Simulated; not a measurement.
# ZnSe (Stilleite): band edges, effective masses and transport

Wanted: the gap, valleys, effective masses and constant-relaxation-time transport of ZnSe (Stilleite).

Program: an electronic-structure code. Level of theory: DFT LDA, scalar-relativistic, plane waves, norm-conserving pseudopotentials. Results are calculated unless marked as measured.

## 1. Starting point

Symmetry: F-43m, No. 216, cubic system. Conventional cell: a = 5.668 Å, b = 5.668 Å, c = 5.668 Å, α = 90.00°, β = 90.00°, γ = 90.00°. Nearest to Zn lie 4 Se at 2.45 Å. Nearest to Se lie 4 Zn at 2.45 Å. Farther neighbours and most contacts between anions are not listed.

## 2. A first look on a coarse mesh

A cheap first run: it tells metal from semiconductor and sets the mesh and the occupations of what follows.

Contents of input.yaml:

```yaml
crystal:
  lattice:
    - [0.0, 2.8338, 2.8338]
    - [2.8338, 0.0, 2.8338]
    - [2.8338, 2.8338, 0.0]
  atoms:
    - { symbol: Zn, position: [0.0, 0.0, 0.0] }
    - { symbol: Se, position: [0.75, 0.75, 0.75] }
kpoints:
  mp_grid: { grid: [6, 6, 6] }
hamiltonian:
  xc: lda
  pseudopotentials: { kind: nc }
scf:
  occupations: { method: gaussian, width: 0.05 }
output:
  forces: true
  stress: true
  eigenvalues: true
```

Command:

```bash
$ dft run input.yaml --threads 4 --pin off --max-ram 9216MiB --backend cpu --events-out ev --progress --plain --runs-dir out
```

Log:

```text
Engine: dft, x86_64-unknown-linux-gnu
Pseudopotentials: kind: nc
Pseudopotential: Zn, nc, valence charge 20, recommended cutoff 1142.878222 eV (normal), Zn.nc.paw (PseudoDojo's, or run here from an input of PseudoDojo's)
Pseudopotential: Se, nc, valence charge 16, recommended cutoff 1170.089609 eV (normal), Se.nc.paw (PseudoDojo's, or run here from an input of PseudoDojo's)
Functional definition: SPW92
  exchange = slater_x
  correlation = pw_c
Crystal: 2 atoms, lattice volume = 45.513 Å³
Basis set: ecut = 1170.089609 eV, 4111 PW (Γ)
Bands: 22, of which v1, the nominal top of the filled ones, is band 18 counted from 1 (17 counted from 0)
Symmetry: 24 space group operations
Space group: F-43m (ITA 216), of the structure as read, at distance tolerance 3.6e-5 Å
k-points: 16 of 216 (time reversal used)
Non-local potential: Zn, projectors of the file, l = 0: 2, l = 1: 2, l = 2: 2
Non-local potential: Se, projectors of the file, l = 0: 2, l = 1: 2, l = 2: 2
Initial density: superposition of atomic densities (chi_scale 0.1, normalization cell, long waves kept (reshape's long-wave potential 0.00 eV rms))
Initial wavefunctions: pseudopotential atomic-orbital guess
Functional: x = slater, c = lda
SCF iter   1: F=—  HF=-8985.116617 eV  |F-HF|=—  |Δ(HF+E_count)|=         —  Δρ=9.33e-2  dr2=3.23e0  ethr=3.10e-3  ⟨swp⟩=6.1  Hψ=1668  notcnv=0
preconditioner: auto → none  [insulator: Δε(μ)=0.661 eV  Ē_g=13.182 eV  σ=0.050 eV  W_gap=1.00  n_scr=14 (ndim 8)  ℏωp=23.4 eV  f_vac=0.133  D(μ)=0.00/eV (n_scr^D=0)  ε∞_Penn≈4.1]
SCF iter   2: F=—  HF=-8983.994459 eV  |F-HF|=—  |Δ(HF+E_count)|=    1.12e0  Δρ=3.33e-2  dr2=3.60e-1  ethr=3.10e-3  ⟨swp⟩=3.3  Hψ=952  notcnv=0
SCF iter   3: F=—  HF=-8983.880664 eV  |F-HF|=—  |Δ(HF+E_count)|=   1.14e-1  Δρ=1.06e-2  dr2=2.28e-2  ethr=9.99e-4  ⟨swp⟩=3.0  Hψ=672  notcnv=0
SCF iter   4: F=—  HF=-8983.873485 eV  |F-HF|=—  |Δ(HF+E_count)|=   7.18e-3  Δρ=3.17e-3  dr2=2.13e-3  ethr=6.32e-5  ⟨swp⟩=2.5  Hψ=669  notcnv=0
SCF iter   5: F=—  HF=-8983.872728 eV  |F-HF|=—  |Δ(HF+E_count)|=   7.57e-4  Δρ=7.43e-4  dr2=7.86e-5  ethr=5.91e-6  ⟨swp⟩=2.2  Hψ=622  notcnv=0
SCF iter   6: F=—  HF=-8983.872496 eV  |F-HF|=—  |Δ(HF+E_count)|=   2.32e-4  Δρ=1.66e-4  dr2=6.58e-6  ethr=2.18e-7  ⟨swp⟩=2.1  Hψ=630  notcnv=0
SCF iter   7: F=—  HF=-8983.872494 eV  |F-HF|=—  |Δ(HF+E_count)|=   2.06e-6  Δρ=3.91e-5  dr2=3.86e-7  ethr=1.83e-8  ⟨swp⟩=2.0  Hψ=433  notcnv=0
SCF iter   8: F=-8983.872494 eV  HF=-8983.872494 eV  |F-HF|=6.22e-10  |Δ(HF+E_count)|=   1.17e-7  Δρ=2.41e-6  dr2=1.10e-9  ethr=2.78e-10  ⟨swp⟩=6.0  Hψ=1541  notcnv=0
SCF 1 converged in 8 iterations: F = -8983.872494 eV  dr2 = 1.10e-9
SCF converged after 8 iterations
Free energy (F): -8983.872494 eV
Harris-Foulkes:  -8983.872494 eV  (|F-HF|=6.22e-10)
Internal energy: -8983.872494 eV  (E = F + TS)
E sigma→0 (E₀):  -8983.872494 eV
Fermi energy:    8.584695 eV
--- Per-component energies (eV) ---
  E_band       = -1007.908877
  E_kinetic    = 4638.872230
  E_local      = -8600.652447  (includes V_loc(G=0)·N_el)
  E_nonlocal   = -2692.987548
  E_hartree    = 3395.513238
  E_xc         = -1251.839829
  E_vxc        = -1144.165622  (∫ρ·V_xc dr)
  E_ewald      = -4472.778139
  E_smearing   = -0.000000  (= −TS)
  E_closure    = -0.000000  (closes the sum)
  Σ components = -8983.872494   (vs F -8983.872494, Δ=0.00e0)
--- Forces (eV/Å), atoms counted from 1 ---
  atom   1  Zn    -0.00000000     0.00000000    -0.00000000
  atom   2  Se     0.00000000    -0.00000000     0.00000000
  max |Σ_I F_I| component: 6.01e-17 eV/Å
--- Stress (GPa, compression-positive) ---
       -3.400481       0.000000      -0.000000
        0.000000      -3.400481       0.000000
       -0.000000       0.000000      -3.400481
  P = ⅓ Tr σ = -3.4005 GPa (-34.005 kbar)
--- Band table (eV; the first three rows and the last of 16) ---
  k-point 0: bands = [... 14 lower, 1.7772, 8.0695, 8.0695, 8.0695, 9.0972, 13.7869, 13.7869, 13.7869]
  k-point 1: bands = [... 14 lower, 1.7754, 6.0939, 7.8146, 7.8146, 10.4256, 13.8087, 14.1901, 14.1901]
  k-point 2: bands = [... 14 lower, 1.7835, 3.9412, 7.3849, 7.3849, 10.5593, 14.4637, 14.4637, 15.4488]
  k-point 15: bands = [... 14 lower, 2.0484, 3.2984, 5.4146, 5.4886, 12.3894, 12.7581, 16.1902, 16.5267]
```

It took 1.8 s on 4 threads of Intel Xeon at 2.70GHz, shared host; peak memory 0.38 GiB; 5.9 s of CPU time.

Reading the cycles: dr2 is the Hartree energy of the density residual (eV), the measure of convergence; HF is the Harris–Foulkes estimate of the energy, which meets the free energy F at convergence.

This step gave:

```
free energy                         : -8983.8725 eV
pressure                            : -3.400 GPa
energy per atom                     : -4491.9362 eV
volume per atom                     : 22.76 Å³
VBM k                               : 0, 0, 0
CBM k                               : 0, 0, 0
gap on the ground-state mesh        : 1.028 eV
direct gap on the ground-state mesh : 1.028 eV
```

The cell starts stretched (-3.4 GPa), and the mesh shows a gap of 1.03 eV.

## 3. Run at the given cell

The cell keeps its given size, so that the results do not carry the functional's error in volume. Symmetry or small forces leave the ions in place.

input.yaml, the sections that differ from step 2:

```yaml
kpoints:
  mp_grid: { grid: [8, 8, 8] }
scf:
  occupations: { method: gaussian, width: 0.02 }
output:
  forces: true
  stress: true
  eigenvalues: true
  populations: true
# crystal, hamiltonian: as in step 2
```

Log:

```text
[...]
Crystal: 2 atoms, lattice volume = 45.513 Å³
Basis set: ecut = 1170.089609 eV, 4111 PW (Γ)
Bands: 22, of which v1, the nominal top of the filled ones, is band 18 counted from 1 (17 counted from 0)
Symmetry: 24 space group operations
[...]
k-points: 29 of 512 (time reversal used)
[...]
SCF iter   1: F=—  HF=-8985.126595 eV  |F-HF|=—  |Δ(HF+E_count)|=         —  Δρ=9.33e-2  dr2=3.25e0  ethr=3.10e-3  ⟨swp⟩=6.1  Hψ=3015  notcnv=0
[...]
SCF iter   8: F=-8983.878620 eV  HF=-8983.878620 eV  |F-HF|=3.26e-10  |Δ(HF+E_count)|=   7.24e-8  Δρ=1.96e-6  dr2=6.83e-10  ethr=2.78e-10  ⟨swp⟩=6.0  Hψ=2789  notcnv=0
SCF 1 converged in 8 iterations: F = -8983.878620 eV  dr2 = 6.83e-10
SCF converged after 8 iterations
Free energy (F): -8983.878620 eV
[...]
Internal energy: -8983.878620 eV  (E = F + TS)
E sigma→0 (E₀):  -8983.878620 eV
Fermi energy:    8.580909 eV
[...]
--- Stress (GPa, compression-positive) ---
       -3.422194       0.000000      -0.000000
        0.000000      -3.422194       0.000000
       -0.000000       0.000000      -3.422194
  P = ⅓ Tr σ = -3.4222 GPa (-34.222 kbar)
--- Band table (eV; the first three rows and the last of 29) ---
  k-point 0: bands = [... 14 lower, 1.7780, 8.0656, 8.0656, 8.0656, 9.0958, 13.7862, 13.7862, 13.7862]
  k-point 1: bands = [... 14 lower, 1.7766, 6.6827, 7.9123, 7.9123, 10.1441, 13.6957, 14.0405, 14.0405]
  k-point 2: bands = [... 14 lower, 1.7780, 4.9499, 7.5855, 7.5855, 10.6238, 14.4195, 14.4195, 14.4685]
  k-point 28: bands = [... 14 lower, 2.0783, 3.3195, 5.2697, 5.3729, 13.4154, 13.5100, 14.8788, 15.6360]
--- Löwdin populations: 2 sites ---
  site symbol       q [e]
     0     Zn     18.8059
     1     Se     16.9760
  spilling = 0.006058 (of n_electrons = 36.000000)
```

Elapsed: 6.6 s, on 4 threads; peak memory 0.45 GiB; 12 s of CPU time.

This step gave:

```
free energy                         : -8983.8786 eV
pressure                            : -3.422 GPa
energy per atom                     : -4491.9393 eV
gap on the ground-state mesh        : 1.030 eV
direct gap on the ground-state mesh : 1.030 eV
```

The value for the gap on the ground-state mesh stays at 1.03 eV, as in step 2 (changed since: k-mesh 8×8×8 and smearing width 0.02 eV).

## 4. Band mesh and path

A mesh of 16×16×16 points at fixed density shows where the extrema lie and feeds the interpolation.

input.yaml, the sections that differ from step 3:

```yaml
kpoints:
  mp_grid: { grid: [8, 8, 8] }
  band_path:
    path:
      - [[0.0, 0.0, 0.0], [-0.5, -0.5, 0.0], [-0.375, -0.375, 0.25]]
      - [[-0.375, 0.0, 0.375], [0.0, 0.0, 0.0], [0.0, 0.0, 0.5], [-0.5, -0.25, 0.25], [-0.5, -0.5, 0.0]]
    npoints: 8
scf:
  occupations: { method: gaussian, width: 0.01 }
  n_extra_bands: 8
output:
  eigenvalues: true
  boltztrap: { nscf_kmesh: [16, 16, 16] }
checkpoint:
  read: start.run
  write: ck
  compress: false
  write_wavefunctions: false
  write_every: 100000
# crystal, hamiltonian: as in step 3
```

Log:

```text
[...]
Crystal: 2 atoms, lattice volume = 45.513 Å³
Basis set: ecut = 1170.089609 eV, 4111 PW (Γ)
Bands: 26, of which v1, the nominal top of the filled ones, is band 18 counted from 1 (17 counted from 0)
Symmetry: 24 space group operations
[...]
k-points: 29 of 512 (time reversal used)
[...]
Stability of the state it starts from, as read at its close in the unpolarized treatment: not read negative (Ritz values of 1 − χ₀K, real part plus size of imaginary part, from 1.0 to 1.1, by its mixing steps under the symmetry group of the SCF that read it)
[...]
iter 1 solved again at ethr=1.06e-7 eV; its pass at ethr=3.10e-3 eV (dr2=3.82e-5 eV) is discarded
SCF iter   1: F=—  HF=-8983.878620 eV  |F-HF|=—  |Δ(HF+E_count)|=         —  Δρ=2.50e-6  dr2=1.38e-9  ethr=1.06e-7  ⟨swp⟩=4.1  Hψ=6177  notcnv=0
eigensolver tolerance schedule: the retry pair's looser diagonalisation over-reported the residual by 27614.76 of it (diagonalisation noise at 17.57 of the residual, at the tolerance the schedule requests for it); recorded, not acted on — ethr = c·dr2/N_el stays at c = 1.0e-1
[...]
SCF iter   2: F=-8983.878620 eV  HF=-8983.878620 eV  |F-HF|=2.46e-10  |Δ(HF+E_count)|=   1.79e-8  Δρ=1.26e-6  dr2=3.51e-10  ethr=3.85e-12  ⟨swp⟩=5.6  Hψ=2896  notcnv=0
SCF 1 converged in 2 iterations: F = -8983.878620 eV  dr2 = 3.51e-10
NSCF: frozen V_eff on 50 k-points
[...]
SCF converged after 2 iterations
Free energy (F): -8983.878620 eV
[...]
Internal energy: -8983.878620 eV  (E = F + TS)
E sigma→0 (E₀):  -8983.878620 eV
Fermi energy:    8.580741 eV
[...]
--- Band table (eV; the first three rows and the last of 29) ---
  k-point 0: bands = [... 14 lower, 1.7781, 8.0656, 8.0656, 8.0656, 9.0958, 13.7862, 13.7862, 13.7862, ... 4 higher]
  k-point 1: bands = [... 14 lower, 1.7767, 6.6826, 7.9122, 7.9122, 10.1441, 13.6957, 14.0405, 14.0405, ... 4 higher]
  k-point 2: bands = [... 14 lower, 1.7781, 4.9499, 7.5855, 7.5855, 10.6238, 14.4195, 14.4195, 14.4685, ... 4 higher]
  k-point 28: bands = [... 14 lower, 2.0783, 3.3195, 5.2697, 5.3728, 13.4154, 13.5100, 14.8788, 15.6360, ... 4 higher]
```

It took 18 s on 4 threads; peak memory 0.66 GiB; 70 s of CPU time.

Electronic bands along the path, in eV, zero at the Fermi level of the run; v1 is the highest filled band, c1 the lowest empty one:

```tsv
point	v3	v2	v1	c1	c2	c3	c4
Γ	-0.52	-0.52	-0.52	0.52	5.21	5.21	5.21
halfway	-3.47	-1.77	-1.77	3.29	3.33	7.42	7.42
X	-5.34	-2.71	-2.71	2.30	2.81	9.98	10.57
halfway	-5.32	-3.10	-2.61	2.58	3.41	9.26	9.87
U	-5.29	-3.64	-2.32	2.92	4.96	8.37	8.66
jump to K	-5.29	-3.64	-2.32	2.92	4.96	8.37	8.66
halfway	-3.92	-2.28	-1.01	3.11	5.29	6.02	6.09
Γ	-0.52	-0.52	-0.52	0.52	5.21	5.21	5.21
halfway	-3.63	-0.99	-0.99	2.04	5.84	5.84	5.89
L	-5.80	-1.39	-1.39	1.84	5.79	5.79	7.83
halfway	-5.47	-2.96	-1.99	3.57	4.90	6.78	8.01
W	-5.26	-3.31	-3.21	4.83	4.93	6.30	7.05
halfway	-5.30	-3.02	-2.98	3.21	3.65	8.56	8.63
X	-5.34	-2.71	-2.71	2.30	2.81	9.98	10.57
```

The electronic bands as a text plot (rows in eV, shown from -5.8 to 5.2 only):

```
    5.0 |++               +      ++++++++++          +++++++
    4.5 |  ++            +                              ++ ++
    4.1 |    +                                         +    +
    3.6 |              ++   ++++                      +      +
    3.1 |     +++++   +   ++    +                    +       +++
    2.7 |    +  ++++++ +++       ++                 +         +++
    2.2 |  ++      ++++                     +++   ++            +
    1.8 |                          ++    +++   +++
    1.3 | +                          +
    0.8 |                               +
    0.4 |+                            ++
   -0.1 |
   -0.5 |**                        ********
   -1.0 | ***                   ******  *  ****
   -1.4 |    *              **** **            ******
   -1.9 |  ** **           *             **         ***
   -2.4 |       ***     ***     *  **                * *
   -2.8 |    *     *****      **           *          * **   ****
   -3.3 |     **       **   **   **                    ******
   -3.7 |                ***    *           *
   -4.2 |       **                           **
   -4.7 |         *           **
   -5.1 |          ***********                 *        *********
   -5.6 |                                       ********
         Γ           X  U|K            Γ         L        W     X
```

On this path the gap is direct, 1.03 eV, with the valence top at Γ and the conduction bottom at Γ.

## 5. Effective masses

Central differences along 13 directions give the curvature at each extremum. Two step lengths are used, which the caption names.

input.yaml, the sections that differ from step 4:

```yaml
kpoints:
  mp_grid: { grid: [8, 8, 8] }
output:
  eigenvalues: true
  eigenstates:
    kpoints:
      - [0.0, 0.0, 0.0]
      - [0.0, 0.003608106, 0.003608106]
      - [0.003608106, 0.0, 0.003608106]
      - [0.003608106, 0.003608106, 0.0]
      - [0.002551316, 0.002551316, 0.005102633]
      - [-0.002551316, 0.002551316, 0.0]
      - [0.002551316, 0.005102633, 0.002551316]
      - [-0.002551316, 0.0, 0.002551316]
      [... 98 more points cut here ...]
# crystal, hamiltonian, scf, checkpoint: as in step 4
```

Log:

```text
[...]
Crystal: 2 atoms, lattice volume = 45.513 Å³
Basis set: ecut = 1170.089609 eV, 4111 PW (Γ)
Bands: 26, of which v1, the nominal top of the filled ones, is band 18 counted from 1 (17 counted from 0)
Symmetry: 24 space group operations
[...]
k-points: 29 of 512 (time reversal used)
[...]
SCF iter   2: F=-8983.878620 eV  HF=-8983.878620 eV  |F-HF|=2.46e-10  |Δ(HF+E_count)|=   1.79e-8  Δρ=1.26e-6  dr2=3.51e-10  ethr=3.85e-12  ⟨swp⟩=5.6  Hψ=2896  notcnv=0
SCF 1 converged in 2 iterations: F = -8983.878620 eV  dr2 = 3.51e-10
[...]
SCF converged after 2 iterations
Free energy (F): -8983.878620 eV
[...]
Internal energy: -8983.878620 eV  (E = F + TS)
E sigma→0 (E₀):  -8983.878620 eV
Fermi energy:    8.580741 eV
[...]
--- Band table (eV; the first three rows and the last of 29) ---
  k-point 0: bands = [... 14 lower, 1.7781, 8.0656, 8.0656, 8.0656, 9.0958, 13.7862, 13.7862, 13.7862, ... 4 higher]
  k-point 1: bands = [... 14 lower, 1.7767, 6.6826, 7.9122, 7.9122, 10.1441, 13.6957, 14.0405, 14.0405, ... 4 higher]
  k-point 2: bands = [... 14 lower, 1.7781, 4.9499, 7.5855, 7.5855, 10.6238, 14.4195, 14.4195, 14.4685, ... 4 higher]
  k-point 28: bands = [... 14 lower, 2.0783, 3.3195, 5.2697, 5.3728, 13.4154, 13.5100, 14.8788, 15.6360, ... 4 higher]
```

It took 13 s on 4 threads; peak memory 0.57 GiB.

Numbers from this step:

| Item | Value |
| --- | --- |
| gap | 1.030 eV |
| least direct gap at the extrema | 1.030 eV |

Principal masses from central differences at 0.008 and 0.03 1/Å; none where several bands meet, where no mass tensor could be fitted or where the gap at the point is too small for a parabola. Band extrema:

```tsv
band	point	k1	k2	k3	valleys in the zone	degeneracy	E - E_VBM (eV)	direct gap there (eV)	m1 (m_e)	m2 (m_e)	m3 (m_e)	DOS mass of one valley (m_e)	conductivity mass (m_e)	non-parabolicity (1/eV)
conduction	Γ	0	0	0	1	1	1.03	1.03	0.0784	0.0784	0.0784	0.0784	0.0784	0.98
valence	Γ	0	0	0	1	3	0	1.03	-	-	-	-	-	-
```

Cartesian directions of the cell. Directional masses, by row:

```tsv
band	point	branch from the edge	offset from the edge (eV)	m along 100 (m_e)	m along 010 (m_e)	m along 001 (m_e)	m along 110 (m_e)	m along 101 (m_e)	m along 011 (m_e)	m along 111 (m_e)
conduction	Γ	1	0	0.0784	0.0784	0.0784	0.0784	0.0784	0.0784	0.0784
valence	Γ	1	0	0.593	0.593	0.593	3.24	3.24	3.24	1.3
valence	Γ	2	0	0.593	0.593	0.593	0.593	0.593	0.593	1.3
valence	Γ	3	0	0.0817	0.0817	0.0817	0.0735	0.0735	0.0735	0.0711
```

Band alignment, in eV, zero at the valence-band maximum:

```tsv
	energy (eV)
conduction Γ	1.03
valence Γ	0.00
valence Γ	0.00
valence Γ	0.00
```

The refined gap is 1.030 eV, within a few meV of the value on the ground-state mesh. The valence top is threefold here, which spin–orbit coupling would split.

(Part 1 of 2 ends here.)

[Launcher and loader lines and one remark on files are left out of these logs.]

[Logs are printed without paths, hosts, clocks, repeated set-up lines and the standing remarks that a program may print on its own settings, such as how far it seeks lower states.]

[Hosts, paths, dates, database ids (printed as entryN), source tags and the programs' standing remarks are cut or masked in the printed files.]
